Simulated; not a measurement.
**G0W0 on several functionals: Zr3N4 (I-43d)**

Aim: G0W0 for Zr3N4 (I-43d) on several starting functionals, at one mesh, band count and screening cutoff.

Calculated with an electronic-structure code; G0W0 on several functionals, plane waves, PAW.

## 1. Set-up

Symmetry: I-43d, No. 220, cubic system. The conventional cell has a = 6.740 Å, b = 6.740 Å, c = 6.740 Å, α = 90.00°, β = 90.00°, γ = 90.00°. Zr has 8 N at 2.19 to 2.49 Å nearest. N has 6 Zr at 2.19 to 2.49 Å nearest. Farther neighbours and most contacts between anions are not listed.

Structure file:

```cif
data_structure
_symmetry_space_group_name_H-M 'I-43d'
_symmetry_Int_Tables_number 220
_cell_length_a 6.7400
_cell_length_b 6.7400
_cell_length_c 6.7400
_cell_angle_alpha 90.000
_cell_angle_beta 90.000
_cell_angle_gamma 90.000
_cell_volume 306.18
loop_
_atom_site_label
_atom_site_type_symbol
_atom_site_symmetry_multiplicity
_atom_site_Wyckoff_symbol
_atom_site_fract_x
_atom_site_fract_y
_atom_site_fract_z
_atom_site_occupancy
Zr1 Zr 12 a 0.37500 0.00000 0.25000 1
N1 N 16 c 0.06300 0.06300 0.06300 1
```

The cell and positions come from the Crystallography Open Database and are kept as given unless a step says otherwise.

## 2. G0W0 on LDA

G0W0 replaces the xc potential by the self-energy, built once from these orbitals. Only a window of levels is corrected, while the sums run over the empty bands that the input names. This step takes PAW set soft_1 files.

This step: G0W0 on LDA, plane waves, PAW; PAW set soft_1.

Input file input.yaml:

```yaml
crystal:
  lattice:
    - [-3.37, 3.37, 3.37]
    - [3.37, -3.37, 3.37]
    - [3.37, 3.37, -3.37]
  atoms:
    - { symbol: Zr, position: [0.25, 0.625, 0.375] }
    - { symbol: Zr, position: [0.375, 0.25, 0.625] }
    - { symbol: Zr, position: [0.75, 0.875, 0.125] }
    - { symbol: Zr, position: [0.125, 0.75, 0.875] }
    - { symbol: Zr, position: [0.625, 0.375, 0.25] }
    - { symbol: Zr, position: [0.875, 0.125, 0.75] }
    - { symbol: "N", position: [0.126, 0.126, 0.126] }
    - { symbol: "N", position: [0.874, 0.5, 0.0] }
    - { symbol: "N", position: [0.5, 0.0, 0.374] }
    - { symbol: "N", position: [0.0, 0.874, 0.5] }
    - { symbol: "N", position: [0.374, 0.5, 0.0] }
    - { symbol: "N", position: [0.626, 0.626, 0.626] }
    - { symbol: "N", position: [0.0, 0.374, 0.5] }
    - { symbol: "N", position: [0.5, 0.0, 0.874] }
kpoints:
  mp_grid: { grid: [4, 4, 4] }
hamiltonian:
  xc: lda
  pseudopotentials: { kind: paw, paw: { folder: soft_1 }, xc_functional: pbe }
scf:
  occupations: { method: fixed }
gw:
  n_empty_bands: 390
  ecut_chi: 108
  qp_bands: [v4, c4]
  qp_kpoints: band_edges
  screening: { model: contour_deformation }
```

Started as:

```
dft run input.yaml --threads 2 --pin off --max-ram 73728MiB --backend cuda --events-out ev --progress --plain --runs-dir out --devices 1 --max-vram 13GiB
```

Numbers of over 12 decimals in the logs are rounded to 6 here.

Output:

```text
GPUs: using 1 of 1 available (devices: 1).
Engine: dft, x86_64-unknown-linux-gnu
Pseudopotentials: kind: paw
Pseudopotential: Zr, paw, valence charge 12, recommended cutoff 420 eV (normal), soft_1/Zr.paw
Pseudopotential: N, paw, valence charge 5, recommended cutoff 420 eV (normal), soft_1/N.paw
Functional definition: SPW92
  exchange = slater_x
  correlation = pw_c
device memory: the entry about to start is reckoned to put 2.5 GiB on a device that reports 55.1 GiB free (of which the cap on the GPU budget leaves the run 13.0 GiB)
GPU FFT provider: cuFFT
GPU libraries: cuBLAS 13.8.2, cuFFT 12.4.0, cuSOLVER 12.3.4
Crystal: 14 atoms, lattice volume = 153.091 Å³
Basis set: ecut = 420 eV, 3043 PW (Γ)
Bands: 70, of which v1, the nominal top of the filled ones, is band 56 counted from 1 (55 counted from 0)
Symmetry: 24 space group operations
Space group: I-43d (ITA 220), of the structure as read, at distance tolerance 5.3e-5 Å
k-points: 8 of 64 (time reversal used)
Non-local potential: Zr, projectors of the file, l = 0: 3, l = 1: 2, l = 2: 2, l = 3: 1
Non-local potential: N, projectors of the file, l = 0: 2, l = 1: 2, l = 2: 1
PAW form: soft (Blöchl's): semilocal exchange-correlation on the pseudo side does not see the compensation charge
PAW frozen core: Zr, regenerated for the run's functional, and the local potential with it (the file was generated under x = pbe(κ = 0.804, μ = 0.219515), c = pbe(β = 0.066725))
PAW frozen core: N, regenerated for the run's functional, and the local potential with it (the file was generated under x = pbe(κ = 0.804, μ = 0.219515), c = pbe(β = 0.066725))
PAW one-centre angular grid: Zr, 590 points (default); XC on 64 Gauss nodes
PAW one-centre angular grid: N, 110 points (default); XC on 64 Gauss nodes
Initial density: superposition of atomic densities (chi_scale 0.1, normalization cell, long waves kept (reshape's long-wave potential 0.00 eV rms))
Initial wavefunctions: pseudopotential atomic-orbital guess
GPU buffer pool allocated for 64000 grid points (all kernels)
GPU transforms: local potential and band sums: pruned to the plane-wave sphere, on 40×40×40
Functional: x = slater, c = lda
SCF iter   1: F=—  HF=-27481.945074 eV  |F-HF|=—  |Δ(HF+E_count)|=         —  Δρ=6.77e-2  dr2=8.28e0  ethr=3.10e-3  ⟨swp⟩=3.9  Hψ=1804  notcnv=0  defer=78
preconditioner: auto → Resta (q_TF=auto, 2.590 Å⁻¹)  ε∞=4.2  [insulator: Δε(μ)=1.454 eV  Ē_g=16.874 eV  n_scr=42 (ndim 8)  ℏωp=30.0 eV  f_vac=0.000  ε∞_Penn≈4.2]
SCF iter   2: F=—  HF=-27480.266431 eV  |F-HF|=—  |Δ(HF+E_count)|=    1.68e0  Δρ=3.61e-2  dr2=9.94e-1  ethr=3.10e-3  ⟨swp⟩=2.5  Hψ=951  notcnv=0  defer=72
SCF iter   3: F=—  HF=-27480.097407 eV  |F-HF|=—  |Δ(HF+E_count)|=   1.69e-1  Δρ=1.66e-2  dr2=2.43e-1  ethr=8.88e-4  ⟨swp⟩=2.0  Hψ=721  notcnv=0  defer=87
SCF iter   4: F=—  HF=-27480.063667 eV  |F-HF|=—  |Δ(HF+E_count)|=   3.37e-2  Δρ=7.00e-3  dr2=4.39e-2  ethr=2.17e-4  ⟨swp⟩=1.0  Hψ=496  notcnv=0  defer=87
SCF iter   5: F=—  HF=-27480.057035 eV  |F-HF|=—  |Δ(HF+E_count)|=   6.63e-3  Δρ=1.37e-3  dr2=1.64e-3  ethr=3.92e-5  ⟨swp⟩=2.8  Hψ=741  notcnv=0  defer=92
SCF iter   6: F=—  HF=-27480.056895 eV  |F-HF|=—  |Δ(HF+E_count)|=   1.40e-4  Δρ=2.09e-4  dr2=4.19e-5  ethr=1.46e-6  ⟨swp⟩=2.2  Hψ=823  notcnv=0  defer=78
SCF iter   7: F=—  HF=-27480.056887 eV  |F-HF|=—  |Δ(HF+E_count)|=   7.80e-6  Δρ=1.81e-5  dr2=3.99e-7  ethr=3.74e-8  ⟨swp⟩=2.9  Hψ=970  notcnv=0  defer=64
SCF iter   8: F=-27480.056887 eV  HF=-27480.056887 eV  |F-HF|=1.50e-9  |Δ(HF+E_count)|=   1.03e-7  Δρ=1.93e-6  dr2=2.81e-9  ethr=8.93e-11  ⟨swp⟩=10.8  Hψ=2044  notcnv=0
SCF 1 converged in 8 iterations: F = -27480.056887 eV  dr2 = 2.81e-9
  greatest PAW one-centre occupation: 0.994 electrons in one spin orbital (limit 2), on the Zr atom at site 5 (counted from 0), in its partial waves of l = 0
device memory: the entry about to start is reckoned to put 3.1 GiB on a device that reports 54.8 GiB free (of which the cap on the GPU budget leaves the run 13.0 GiB)
NSCF: frozen V_eff on 8 k-points
the band table was solved once the SCF had ended and its energy, with any forces and stress, was formed, with the checks that follow a solve (2062 applications of the Hamiltonian). They found nothing against the state; the energy, forces and stress were not computed again (output.eigenvalues in the input reference)
device memory: the entry about to start is reckoned to put 4.3 GiB on a device that reports 54.8 GiB free (of which the cap on the GPU budget leaves the run 13.0 GiB)
NSCF: frozen V_eff on 8 k-points
device memory: the entry about to start is reckoned to put 4.6 GiB on a device that reports 55.4 GiB free (of which the cap on the GPU budget leaves the run 13.0 GiB)
NSCF: frozen V_eff on 8 k-points
G₀W₀ screening: q 1/8
[... further progress lines ...]
SCF converged after 8 iterations
Free energy (F): -27480.056887 eV
Harris-Foulkes:  -27480.056887 eV  (|F-HF|=1.50e-9)
Internal energy: -27480.056887 eV  (E = F + TS)
E sigma→0 (E₀):  -27480.056887 eV
Fermi energy:    15.887459 eV
--- Per-component energies (eV) ---
  E_band       = -115.769815
  E_kinetic    = 2937.896316
  E_local      = -3644.681295  (includes V_loc(G=0)·N_el)
  E_nonlocal   = 750.240340
  E_hartree    = 1149.772767
  E_xc         = -1405.575985
  E_vxc        = -1711.932970  (∫ρ·V_xc dr)
  E_paw        = -18098.113501  (= ΣΔE_a)
  E_vpaw       = -746.841945  (= ΣTr[D̂ρ^β])
  E_aug_tail   = 0.006028  (compensation charges beyond the density's cutoff)
  E_ewald      = -9172.464309
  E_core_change = 2.862753  (= ΣΔE_core)
  E_smearing   = -0.000000  (= −TS)
  E_closure    = 0.000000  (closes the sum)
  Σ components = -27480.056887   (vs F -27480.056887, Δ=0.00e0)
--- Band table (eV; the first three rows and the last of 8) ---
  k-point 0: bands = [... 52 lower, 14.6402, 15.8875, 15.8875, 15.8875, 16.5087, 16.5087, 17.3288, 17.3288, ... 10 higher]
  k-point 1: bands = [... 52 lower, 14.5983, 14.9963, 15.3609, 15.5841, 17.2407, 17.3505, 17.8695, 17.8815, ... 10 higher]
  k-point 2: bands = [... 52 lower, 14.3490, 14.3490, 14.9746, 14.9746, 18.1091, 18.1091, 18.1819, 18.1819, ... 10 higher]
  k-point 7: bands = [... 52 lower, 15.3273, 15.3273, 15.3273, 15.3273, 19.2555, 19.2555, 19.2555, 19.2555, ... 10 higher]
--- G₀W₀: contour deformation, 7 samples at zero and on the imaginary axis and 2 off it, 64 q-points, 390 empty bands' worth ---
  eigenvalues of the whole cell's RPA ε∞ on this k-mesh (on a slab, of 1 + 4πα/V) = 12.1660, 12.1660, 12.1660; static W/v taken at q = 0 is 0.082196
  bands read: the sum over 446 bands ends inside a degenerate multiplet in 3 slots, whose members it reads at an even weight; the widest, k=7: bands 445 to 450 (counted from 1) at 2/6 each
  gw.qp_kpoints: band_edges: 7 of 8 stored k-points solved, in 1 pass; an edge of the gap read off the rows below is read off those points alone
    valence top: of the k-points left out ik 4 came nearest to being solved in a further pass, in band 56 (counted from 1, as in the quasiparticle table): it holds the edge there only if its correction is more favourable than any solved in that band by at least 1.363 eV; those differ by 0.068 eV
    conduction bottom: of the k-points left out ik 4 came nearest to being solved in a further pass, in band 58 (counted from 1, as in the quasiparticle table): it holds the edge there only if its correction is more favourable than any solved in that band by at least 1.670 eV; those differ by 0.113 eV
    ik  band        ε_KS         Σx   Σc(E_QP)       V_xc       Z   E_QP_lin       E_QP  E_QP is
     0    53     14.6402   -20.8633     2.9415   -18.0523  0.7517    14.7705    14.7708  root
     0    54     15.8875   -21.0985     2.6111   -18.7315  0.7583    16.1310    16.1316  root
     0    55     15.8875   -21.0985     2.6111   -18.7315  0.7583    16.1310    16.1316  root
     0    56     15.8875   -21.0985     2.6111   -18.7315  0.7583    16.1310    16.1316  root
     0    57     16.5087   -11.1184    -4.4177   -16.3422  0.7976    17.3210    17.3149  root
     0    58     16.5087   -11.1184    -4.4177   -16.3422  0.7976    17.3210    17.3149  root
     0    59     17.3288   -11.3818    -4.6631   -16.9052  0.7935    18.1972    18.1892  root
     0    60     17.3288   -11.3818    -4.6631   -16.9052  0.7935    18.1972    18.1892  root
     1    53     14.5983   -20.5664     2.7977   -17.9118  0.7530    14.7411    14.7414  root
     1    54     14.9963   -20.8867     2.8742   -18.1667  0.7529    15.1502    15.1505  root
     1    55     15.3609   -20.8329     2.6791   -18.3631  0.7568    15.5697    15.5702  root
     1    56     15.5841   -20.7598     2.5405   -18.4463  0.7584    15.8106    15.8111  root
     1    57     17.2407   -11.8399    -4.3731   -17.0429  0.7888    18.0778    18.0706  root
     1    58     17.3505   -11.6761    -4.5312   -17.0547  0.7892    18.2058    18.1978  root
     1    59     17.8695   -11.7592    -4.7071   -17.3315  0.7848    18.7439    18.7347  root
     1    60     17.8815   -11.6519    -4.7834   -17.3196  0.7870    18.7753    18.7657  root
     2    53     14.3490   -20.5780     2.8788   -17.8531  0.7500    14.5025    14.5029  root
     2    54     14.3490   -20.5780     2.8788   -17.8531  0.7500    14.5025    14.5029  root
     2    55     14.9746   -20.4004     2.5637   -18.0223  0.7569    15.1598    15.1602  root
     2    56     14.9746   -20.4004     2.5637   -18.0223  0.7569    15.1598    15.1602  root
     2    57     18.1091   -12.0059    -4.7962   -17.6957  0.7815    19.0135    19.0028  root
     2    58     18.1091   -12.0059    -4.7962   -17.6957  0.7815    19.0135    19.0028  root
     2    59     18.1819   -12.4514    -4.4260   -17.7395  0.7766    19.0537    19.0440  root
     2    60     18.1819   -12.4514    -4.4260   -17.7395  0.7766    19.0537    19.0440  root
[...]
7    53     15.3273   -20.7806     2.6516   -18.3120  0.7581    15.5099    15.5103  root
     7    54     15.3273   -20.7806     2.6516   -18.3120  0.7581    15.5099    15.5103  root
     7    55     15.3273   -20.7806     2.6516   -18.3120  0.7581    15.5099    15.5103  root
     7    56     15.3273   -20.7806     2.6516   -18.3120  0.7581    15.5099    15.5103  root
     7    57     19.2555   -12.4355    -4.9534   -18.3041  0.7632    20.1863    20.1706  root
     7    58     19.2555   -12.4355    -4.9534   -18.3041  0.7632    20.1863    20.1706  root
     7    59     19.2555   -12.4355    -4.9534   -18.3041  0.7632    20.1863    20.1706  root
     7    60     19.2555   -12.4355    -4.9534   -18.3041  0.7632    20.1863    20.1706  root
```

Elapsed: 23 s, on 1 × NVIDIA H100 80GB HBM3 (shared by 6 runs) with 2 threads of AMD EPYC 7R13 (Zen 3), shared host; peak memory 1.6 GiB; 28 s of CPU time.

Numbers from this step:

- bands summed: 446
- RPA ε∞ on this mesh (eigenvalues): 12.17, 12.17, 12.17
- plane waves in the screening matrix: 381
- q-points in the mesh: 64
- G0W0 gap on the mesh: 1.183 eV
- k of the valence top: 0, 0, 0
- k of the conduction bottom: 0, 0, 0
- starting gap on the mesh: 0.6213 eV
- Z at the valence top: 0.7583
- Z at the conduction bottom: 0.7976
- least direct G0W0 gap on the computed points: 1.183 eV

The gap on the mesh goes from 0.62 eV to 1.18 eV, a correction of +0.56 eV. Between the two edge states, bare exchange in place of the xc potential would open the gap by 7.59 eV, and correlation takes back 7.03 eV.

[end of part 1 of 2]

[Paths, hosts, dates, memory and timing lines, banners, echoed tables and standing remarks are left out of the program output.]

[Logs are printed without paths, hosts, clocks, repeated set-up lines and the standing remarks that a program may print on its own settings, such as how far it seeks lower states.]

[Runs of the session that timed out or met a known fault of the program may be left out.]

[Cells called generated may have been cut or substituted from an entry of the Crystallography Open Database or the Materials Project.]

[Hosts, paths, dates, database ids (printed as entryN), source tags and the programs' standing remarks are cut or masked in the printed files.]
